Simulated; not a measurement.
## Bands by layer and vacuum level of trilayer H-MoS2

The cell holds 9 atoms: 6 S and 3 Mo. Cell: a = 3.169 Å, b = 3.169 Å, c = 30.454 Å, α = 90.0°, β = 90.0°, γ = 120.0°. It derives from MoS2. How the cell was made: sheets cut from a layered crystal; 3 sheets; fields of 0 to 0.4 V/Å follow.; then relaxed. Regions: L1, 1 atom (1 S); L2, 1 atom (1 Mo); L3, 1 atom (1 S); mid, 1 atom (1 Mo); rest, 5 atoms (4 S and 1 Mo). Vacuum lies along c.

```
method                                                                       : DFT, PBEsol, plane-wave PAW, default files, scalar-relativistic
program                                                                      : unnamed code
settings of one run                                                          : cutoff 420 eV, 12×12×1 k-mesh, Fermi-Dirac occupations, smearing width 0.02 eV, photon energies (21.2, 60, 1486.7, 5950) eV, gaussian fwhm 0.2 eV, lorentzian fwhm at zero 0.1 eV, lorentzian slope 0.03 eV per eV, sample temperature 300 K, light unpolarised, analyser angle 54.7 deg from the beam (unpolarised) or the polarisation (linear), emission gaussian fwhm 0.2 eV, DOS method Gaussian, spectral half width 0.2 eV, supercell matrix ([1, 0, 0], [0, 1, 0], [0, 0, 1]), primitive lattice ([3.169, 0.0, 0.0], [-1.5845, 2.744435, 0.0], [0.0, 0.0, 30.454296]) Å, paw, PAW set soft 2
cost                                                                         : 7 runs, 2.6 min in all on 4 threads of Arm Neoverse V2, shared host (the runs of this entry)
notes                                                                        : The affinity uses the Kohn–Sham gap, which is too small, so the true affinity is lower and the true ionisation potential usually higher.
ionisation potential                                                         : 5.10 eV
electron affinity (Kohn–Sham)                                                : 4.37 eV
Mo 4d centre of the filled part above −10 eV, from the plotted curve, middle : -3.60 eV
```

The valence top of trilayer H-MoS2 lies 5.10 eV below the vacuum and the lowest empty level 4.37 eV. The gap on the path is indirect, from Γ to a point between K and Γ.

[Logs are printed without paths, hosts, clocks, repeated set-up lines and the standing remarks that a program may print on its own settings, such as how far it seeks lower states.]

[Hosts, paths, dates, database ids (printed as entryN), source tags and the programs' standing remarks are cut or masked in the printed files.]

[Maps of the electrostatic potential energy from the program leave out the sawtooth potential of an applied field or a dipole correction, so their vacuum need not be flat; work functions include it.]
